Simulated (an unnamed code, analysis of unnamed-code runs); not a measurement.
# The substitutional impurity Cu_La in LaNbO4 (C2/c) at charge −2, part 2 of 2

One charge state (−2) of a substitutional impurity in LaNbO4 (C2/c), run in a cell of 192 host atoms with 1 La taken out and 1 Cu put in.

unnamed code; plane-wave PAW DFT, LDA+U (3 eV); relaxation and single points of a defect supercell at fixed charge in a uniform background.

So far: The starting structure; Relaxation, LDA+U (3 eV).

**2. Relaxation, LDA+U (3 eV) (continued)**

Level of this step: plane-wave PAW DFT, LDA+U; relaxation of all atoms of a defect supercell at fixed charge in a uniform background (unnamed code).

Step by step:

```
step  energy less that of the first step (eV)  largest force component (eV/Å)
   1                                   0.0000                          4.1989
   2                                  -2.8015                          1.5725
   3                                  -4.4785                          0.7613
   4                                  -4.8539                          0.3591
   5                                  -4.9877                          0.2273
   6                                  -5.0667                          0.1595
   7                                  -5.0031                          0.5284
   8                                  -5.0874                          0.1663
   9                                  -5.0929                          0.0851
  10                                  -5.0960                          0.0292
  11                                  -5.0965                          0.0158
  12                                  -5.0965                          0.0067
```

Relaxation step 7 was tried and not accepted.

The atoms that moved most (Å, from the sites as typed, ahead of the random displacement):

```
atom      dx      dy      dz  length
Cu13   0.001  -0.804   0.000   0.804
 O20   0.156   0.096   0.032   0.186
 O19  -0.156   0.096  -0.032   0.186
 O29   0.094   0.070   0.063   0.133
 O18  -0.093   0.070  -0.062   0.132
O117  -0.114   0.028  -0.034   0.122
 O70   0.115   0.027   0.033   0.122
Nb63   0.114  -0.007  -0.013   0.115
```

The largest force component ends at 0.0067 eV/Å, within the tolerance of 0.01 eV/Å. The energy fell by 5.10 eV, counted from the randomly displaced start.

Neighbours of Cu13 at the end:

```
 atom  distance (Å)
  O24         2.022
  O35         2.022
 O117         2.131
  O70         2.133
  O18         3.007
  O29         3.008
La122         3.284
 La62         3.286
  O20         3.333
  O19         3.333
```

**3. Single point on the relaxed structure**

This run also reports how far each state near the gap is spread.

qm2.point/input.yaml

```yaml
crystal:
  checkpoint: "../qm2.relax_smeared.run"
  host: checkpoint
total_charge: -2
basis:
  ecutwfc: 420
  xc_grid: 2
hamiltonian:
  xc: lda
  hubbard:
    sites: [{ species: Cu, l: d, u_eff: 3.0 }]
    projectors: ortho-atomic
kpoints:
  mp_grid: { grid: [1, 1, 1] }
scf:
  occupations: { method: fermi_dirac, width: 0.01 }
  max_iter: 100
output:
  forces: true
  eigenvalues: true
  charged_corrections:
    epsilon: [[5.2, 0.0, -0.27], [0.0, 4.83, 0.0], [-0.27, 0.0, 5.0]]
    static_epsilon: [[26.35, 0.0, -8.57], [0.0, 15.07, 0.0], [-8.57, 0.0, 22.95]]
    defect_position: [0.315726, 0.184274, 0.4375]
  eigenstates: { localisation: true }
  populations: true
  band_densities: [{ bands: [v1, v1] }, { bands: [c1, c1] }]
  write_density: true
  write_potential: true
  volumetric_format: npy
checkpoint:
  write: "../qm2.point.run"
  compress: false
  write_wavefunctions: false
  write_every: 100000
```

Started as:

```bash
dft run input.yaml --threads 12 --pin off --max-ram 56524MiB --backend cuda --events-out ev --progress --plain --runs-dir out --max-vram 78GiB
```

Numbers of over 12 decimals in the logs are rounded to 6 here.

Log:

```text
crystal.checkpoint: the structure is that of <dir>, a `relax` run, at its step 12: its result, under lda at a charge of -2 e; 192 atoms read, 0 with a starting moment; no density is read with it (chec [...]
[...]
Crystal: 192 atoms, lattice volume = 2530.306 Å³
Basis set: ecut = 420 eV, 49379 PW (Γ), exchange–correlation on 180×180×288 points (8 copies of the dense FFT grid, shifted against one another)
[...]
SCF iter   2: F=—  HF=-408427.415092 eV  |F-HF|=—  |Δ(HF+E_count)|=    6.51e1  Δρ=3.73e-2  dr2=4.61e1  ethr=3.10e-3  ⟨swp⟩=8.0  Hψ=2015  notcnv=0  defer=163
[...]
SCF iter   5: F=—  HF=-408415.667905 eV  |F-HF|=—  |Δ(HF+E_count)|=    1.65e0  Δρ=4.98e-3  dr2=7.98e-1  ethr=5.72e-4  ⟨swp⟩=13.0  Hψ=3161  notcnv=0  defer=166
SCF iter   6: F=—  HF=-408415.536028 eV  |F-HF|=—  |Δ(HF+E_count)|=   1.32e-1  Δρ=3.39e-3  dr2=3.91e-1  ethr=5.16e-5  ⟨swp⟩=4.0  Hψ=1893  notcnv=0  defer=184
[...]
SCF 1 converged in 16 iterations: F = -408415.485330 eV  dr2 = 7.01e-8
[...]
SCF converged after 16 iterations
[...]
spilling = 0.003850 (of n_electrons = 1546.000000)
--- Band densities, each state counted as filled ---
[...]
```

Run time: 7.2 s. Hardware: 1 × NVIDIA GB200 with 12 threads of Arm Neoverse V2, shared host; peak memory 3 GiB; 38 s of CPU time.

The column dr2 measures how far the density is from self-consistency, as an energy; F and HF (Harris–Foulkes) agree once it is small.

States next to the filling edge at the first k-point, on the run's own zero (eigenstates.tsv). The participation number counts the atoms that a state is spread over, of 192; bands count from 0.

```
spin  band  energy (eV)  occupation  participation  largest share on  share
both   767        9.257        2.00           83.1               O83   0.04
both   768        9.911        2.00            1.5              Cu13   0.81
both   769        9.988        2.00            1.5              Cu13   0.81
both   770       10.092        2.00            1.7              Cu13   0.77
both   771       10.485        2.00            1.8              Cu13   0.75
both   772       11.046        2.00            2.0              Cu13   0.69
both   773       12.826        0.00           81.8              Nb39   0.02
both   774       12.931        0.00           32.7              Nb39   0.08
both   775       12.934        0.00           44.0             Nb136   0.05
both   776       13.002        0.00           41.0              Nb15   0.07
both   777       13.005        0.00           41.0             Nb160   0.08
```

Under LDA+U (3 eV) at the zone centre alone, the highest filled state is spread over 2 of 192 atoms, and the lowest empty one, 1.78 eV above it, is spread over 82 of 192 atoms.

From the caveats of place-levels on the LDA+U (3 eV) run of this state at the zone centre alone, each cut to its opening words:

- charge −2: it parts from the run at its places by a charge that spreads by about 2.5 Å along one vector (1.7 Å or more is wide), by its potential at epsilon [[5.2, 0, [...]
- charge −2: its only k-point is the zone centre, where a defect's energies can be off by tenths of an eV or more

**4. What came out**

* charge: −2
* total moment: none, the run has no spin polarisation
* energy gained in the first finished relaxation of this state as set up: 5.10 eV, from the randomly displaced start
* largest displacement from the ideal sites: 0.80 Å
* neighbours of Cu13: O 2.02, O 2.02, O 2.13, O 2.13, O 3.01, O 3.01 Å
* move of Cu13 off its site: 0.80 Å
* highest filled state at the first k-point: spread over 2 of 192 atoms
* lowest empty state at the first k-point: 1.78 eV above it, spread over 82 of 192 atoms

At charge −2 the cell relaxes by 5.10 eV from its start (a figure that depends in part on that start) in its first finished relaxation; after the last one (LDA+U (3 eV)) atoms stand up to 0.80 Å from the ideal sites; at the first k-point the highest filled state is spread over 2 of 192 atoms and the lowest empty one lies 1.78 eV above it. place-levels (LDA+U) holds charge −2 at 0 μB. The energy fell by 5.097 eV from the randomly displaced start; against the sites as typed, Cu13 ends farthest off, by 0.80 Å. Cu13 ends 0.80 Å from where it was put, so the defect's name tells the start alone. Against a neutral run at the same places, place-levels reads the difference in charge as wide (2.45 Å where it is widest against the cell, wide from 1.71 Å); the carrier so read can be that of either run. Limits: sampling at the zone centre alone can move energies of charged and open-shell states by tenths of an eV or more in cells of this size; the impurity's levels and spin depend on the U chosen (Cu d 3.0 eV); spin–orbit coupling, which can matter with heavy atoms, is left out.

[Logs are printed without paths, hosts, clocks, repeated set-up lines and the standing remarks that a program may print on its own settings, such as how far it seeks lower states.]

[Hosts, paths, dates, database ids (printed as entryN), source tags and the programs' standing remarks are cut or masked in the printed files.]

[A defect's name tells the site on which it was built; relaxed atoms can leave that site.]

[For some hosts the program warned that the k-mesh of the response run may be too coarse for force constants and the static dielectric constant; such warnings are not shown here.]
